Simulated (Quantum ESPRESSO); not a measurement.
# Band extrema and thermoelectric coefficients of RbCl, part 4 of 6

How do electrons and holes move in RbCl? Find the band edges, their curvature and the transport coefficients against doping.

Quantum ESPRESSO 7.5; DFT LDA, scalar-relativistic, plane waves, PseudoDojo stringent norm-conserving pseudopotentials.

So far, gap on the ground-state mesh (eV): step 2 (a first look on a coarse mesh) 4.52; step 3 (relaxation) 5.10. The relaxed cell has a = 3.785 Å (conventional setting).

## 6. Bands along a path

The levels are followed along a path through the zone.

A path through the symmetry points, for the eye.

Contents of bands.in:

```
 &control
  verbosity = 'high'
    calculation='bands',
    prefix='x',
    outdir='./tmp',
    pseudo_dir='./pseudo',
 /
 &system
  nbnd = 16
    ibrav=0,
    nat=2,
    ntyp=2,
    ecutwfc=56.0,
    occupations='fixed',
 /
 &electrons
  diago_full_acc = .true.
  diago_thr_init = 1.0d-9
    conv_thr=1.0d-12,
    mixing_beta=0.7,
    electron_maxstep=100,
 /
ATOMIC_SPECIES
 Rb     85.4678  Rb.upf
 Cl     35.4500  Cl.upf
CELL_PARAMETERS angstrom
     3.784861856    0.000000000    0.000000000
     0.000000000    3.784861856    0.000000000
     0.000000000    0.000000000    3.784861856
ATOMIC_POSITIONS crystal
 Rb     0.000000000   0.000000000   0.000000000
 Cl     0.500000000   0.500000000   0.500000000
K_POINTS crystal
 50
   0.000000000  0.000000000  0.000000000 1
   0.000000000  0.062500000  0.000000000 1
   0.000000000  0.125000000  0.000000000 1
   0.000000000  0.187500000  0.000000000 1
   0.000000000  0.250000000  0.000000000 1
   0.000000000  0.312500000  0.000000000 1
   0.000000000  0.375000000  0.000000000 1
   0.000000000  0.437500000  0.000000000 1
      [... 42 more points cut here ...]
```

Run with:

```console
> OMP_NUM_THREADS=1 mpirun -n 4 pw.x -nk 4 -in bands.in > bands.out
```

The log of the run:

```text
[banner, memory and clock lines left out]
Program PWSCF v.7.5

     Atomic positions and unit cell read from directory:
     ./tmp/x.save/

     Message from routine setup:
     using ibrav=0 with symmetry is DISCOURAGED, use correct ibrav instead

     G-vector sticks info

     bravais-lattice index     =            0
     lattice parameter (alat)  =       7.1524  a.u.
     unit-cell volume          =     365.8868 (a.u.)^3
     number of atoms/cell      =            2
     number of atomic types    =            2
     number of electrons       =        16.00
     number of Kohn-Sham states=           16
     kinetic-energy cutoff     =      56.0000  Ry
     charge density cutoff     =     224.0000  Ry
     Exchange-correlation= SLA  PW   NOGX NOGC
                           (   1   4   0   0   0   0   0)

     celldm(1)=   7.152352  celldm(2)=   0.000000  celldm(3)=   0.000000
     celldm(4)=   0.000000  celldm(5)=   0.000000  celldm(6)=   0.000000

     crystal axes: (cart. coord. in units of alat)
               a(1) = (   1.000000   0.000000   0.000000 )
               a(2) = (   0.000000   1.000000   0.000000 )
               a(3) = (   0.000000   0.000000   1.000000 )

     reciprocal axes: (cart. coord. in units 2 pi/alat)
               b(1) = (  1.000000  0.000000  0.000000 )
               b(2) = (  0.000000  1.000000  0.000000 )
               b(3) = (  0.000000  0.000000  1.000000 )

     PseudoPot. # 1 for Rb read from file:
     ./pseudo/Rb.upf
     Pseudo is Norm-conserving + core correction, Zval =  9.0
     Using radial grid of 2226 points,  6 beta functions with:
                l(1) =   0
                l(2) =   0
                l(3) =   1
                l(4) =   1
                l(5) =   2
                l(6) =   2

     PseudoPot. # 2 for Cl read from file:
     ./pseudo/Cl.upf
     Pseudo is Norm-conserving + core correction, Zval =  7.0
     Using radial grid of 1016 points,  6 beta functions with:
                l(1) =   0
                l(2) =   0
                l(3) =   1
                l(4) =   1
                l(5) =   2
                l(6) =   2

     atomic species   valence    mass     pseudopotential
     Rb                9.00    85.46780     Rb( 1.00)
     Cl                7.00    35.45000     Cl( 1.00)

     48 Sym. Ops., with inversion, found

   Cartesian axes

     site n.     atom                  positions (alat units)
         1        Rb     tau(   1) = (   0.0000000   0.0000000   0.0000000  )
         2        Cl     tau(   2) = (   0.5000000   0.5000000   0.5000000  )

   Crystallographic axes

     site n.     atom                  positions (cryst. coord.)
         1        Rb     tau(   1) = (  0.0000000  0.0000000  0.0000000  )
         2        Cl     tau(   2) = (  0.5000000  0.5000000  0.5000000  )

     number of k points=    50
                       cart. coord. in units 2pi/alat
        k(    1) = (   0.0000000   0.0000000   0.0000000), wk =   0.0400000
        k(    2) = (   0.0000000   0.0625000   0.0000000), wk =   0.0400000
        k(    3) = (   0.0000000   0.1250000   0.0000000), wk =   0.0400000
        k(    4) = (   0.0000000   0.1875000   0.0000000), wk =   0.0400000
        k(    5) = (   0.0000000   0.2500000   0.0000000), wk =   0.0400000
        k(    6) = (   0.0000000   0.3125000   0.0000000), wk =   0.0400000
        [...]

                       cryst. coord.
        k(    1) = (   0.0000000   0.0000000   0.0000000), wk =   0.0400000
        k(    2) = (   0.0000000   0.0625000   0.0000000), wk =   0.0400000
        k(    3) = (   0.0000000   0.1250000   0.0000000), wk =   0.0400000
        k(    4) = (   0.0000000   0.1875000   0.0000000), wk =   0.0400000
        k(    5) = (   0.0000000   0.2500000   0.0000000), wk =   0.0400000
        k(    6) = (   0.0000000   0.3125000   0.0000000), wk =   0.0400000
        [...]

     Dense  grid:    20719 G-vectors     FFT dimensions: (  36,  36,  36)

     Dynamical RAM for                 wfc:       0.63 MB

     Dynamical RAM for     wfc (w. buffer):       0.63 MB

     Dynamical RAM for           str. fact:       0.63 MB

     Dynamical RAM for           local pot:       0.00 MB

     Dynamical RAM for          nlocal pot:       1.42 MB

     Dynamical RAM for                qrad:       2.40 MB

     Dynamical RAM for          rho,v,vnew:       2.02 MB

     Dynamical RAM for           G-vectors:       1.34 MB

     Dynamical RAM for          h,s,v(r/c):       0.05 MB

     Dynamical RAM for          <psi|beta>:       0.01 MB

     Dynamical RAM for                 psi:       1.26 MB

     Dynamical RAM for                hpsi:       1.26 MB

     Dynamical RAM for      wfcinit/wfcrot:       1.27 MB

     The potential is recalculated from file :
     ./tmp/x.save/charge-density

     Starting wfcs are    9 randomized atomic wfcs +    7 random wfcs

     Band Structure Calculation
     Davidson diagonalization with overlap

     Computing kpt #:     1  of    13 on this pool

     Computing kpt #:     2  of    13 on this pool

     Computing kpt #:     3  of    13 on this pool

     Computing kpt #:     4  of    13 on this pool

     Computing kpt #:     5  of    13 on this pool

     Computing kpt #:     6  of    13 on this pool

     Computing kpt #:     7  of    13 on this pool

     Computing kpt #:     8  of    13 on this pool

     Computing kpt #:     9  of    13 on this pool

     Computing kpt #:    10  of    13 on this pool

     Computing kpt #:    11  of    13 on this pool

     Computing kpt #:    12  of    13 on this pool

     Computing kpt #:    13  of    13 on this pool

     ethr =  1.00E-09,  avg # of iterations = 38.2

     End of band structure calculation

          k = 0.0000 0.0000 0.0000 (  2553 PWs)   bands (ev):

   -20.8753  -9.0756  -4.7369  -4.7369  -4.7369   3.3669   3.3669   3.3669
     8.5409   9.2448   9.2448  14.6465  14.6465  14.6465  17.5966  17.5966

          k = 0.0000 0.0625 0.0000 (  2557 PWs)   bands (ev):

   -20.8730  -9.0779  -4.7492  -4.7327  -4.7327   3.2723   3.3597   3.3597
     8.6599   9.2800   9.3566  14.6139  14.6139  14.6763  17.3071  17.6620

          k = 0.0000 0.1250 0.0000 (  2581 PWs)   bands (ev):

   -20.8664  -9.0849  -4.7829  -4.7206  -4.7206   3.0219   3.3391   3.3391
     8.9867   9.3851   9.6782  14.5325  14.5325  14.7647  16.6370  17.8533

          k = 0.0000 0.1875 0.0000 (  2593 PWs)   bands (ev):

   -20.8565  -9.0962  -4.8297  -4.7023  -4.7023   2.6866   3.3077   3.3077
     9.4615   9.5575  10.1666  14.4389  14.4389  14.9081  15.8403  18.1417

     [... levels at further points cut ...]
          k = 0.5000 0.5000 0.0000 (  2624 PWs)   bands (ev):

   -20.7598  -8.8157  -5.4067  -5.4067  -4.5483   2.5123   2.5123   3.4396
     9.3837  10.2351  12.2010  12.2010  15.9656  15.9656  17.1469  17.4132

     XML data file, pseudopotentials, collected wavefunctions
```

It took 5.3 s on 4 MPI ranks of Arm Neoverse V2, shared host; peak memory 0.08 GiB; 21 s of CPU time.

Electronic bands along the path, in eV, zero at the Fermi or highest occupied level of the dense run; v1 is the highest filled band, c1 the lowest empty one:

```
    point     v3     v2     v1    c1    c2    c3     c4
        Γ  -0.07  -0.07  -0.07  5.10  5.80  5.80  11.21
  halfway  -1.10  -0.17  -0.17  6.35  6.59  7.31  10.93
        X  -1.89  -0.27  -0.27  7.36  8.52  8.71   9.51
  halfway  -1.40  -0.64  -0.14  6.84  7.61  9.42   9.68
        M  -0.93  -0.93   0.00  5.94  6.79  8.76   8.76
  halfway  -1.12  -0.59  -0.15  6.83  7.17  8.32   9.72
        Γ  -0.07  -0.07  -0.07  5.10  5.80  5.80  11.21
  halfway  -0.82  -0.78  -0.78  8.14  8.36  8.36   8.94
        R  -1.57  -1.57  -1.57  9.88  9.88  9.88  10.16
  halfway  -1.30  -0.98  -0.52  7.76  8.14  8.38   9.68
        X  -1.89  -0.27  -0.27  7.36  8.52  8.71   9.51
jump to R  -1.57  -1.57  -1.57  9.88  9.88  9.88  10.16
  halfway  -1.25  -1.25  -0.88  7.52  8.46  9.00   9.00
        M  -0.93  -0.93   0.00  5.94  6.79  8.76   8.76
```

The electronic bands as a text plot (rows in eV, shown from -1.9 to 9.6 only):

```
    9.3 |       ++  +     ++            ++++++  ++   +++++ ++
    8.9 |      +++ + ++++++             +++  +   +++     + + ++++
    8.4 |     +++++         ++          +++++    +++++++++  ++
    7.9 |    ++    +                              ++++        +
    7.4 |   ++ ++++ +      +  +       ++              ++++   + +
    6.9 |  +  +    +++++++++++        ++                      + +
    6.5 | + ++            +   ++     +                         +
    6.0 |+++         +++++     ++++++                           +
    5.5 | +                     ++ ++
    5.0 |+                        +
    4.6 |
    4.1 |
    3.6 |
    3.1 |
    2.6 |
    2.2 |
    1.7 |
    1.2 |
    0.7 |
    0.3 |
   -0.2 |*****************************               *****     **
   -0.7 |  *       *************     ******       ******     **
   -1.2 |   *       *** ******            ***    ****      ******
   -1.7 |    *******                         ****    *******
         Γ      X      M          Γ            R        X|R     M
```

On this path the gap is indirect, 5.10 eV, with the valence top at M and the conduction bottom at Γ. The least direct gap is 5.17 eV.

(Part 4 of 6 ends here.)

[Launcher and loader lines and one remark on files are left out of these logs.]

[Logs are printed without paths, hosts, clocks, repeated set-up lines and the standing remarks that a program may print on its own settings, such as how far it seeks lower states.]

[Hosts, paths, dates, database ids (printed as entryN), source tags and the programs' standing remarks are cut or masked in the printed files.]
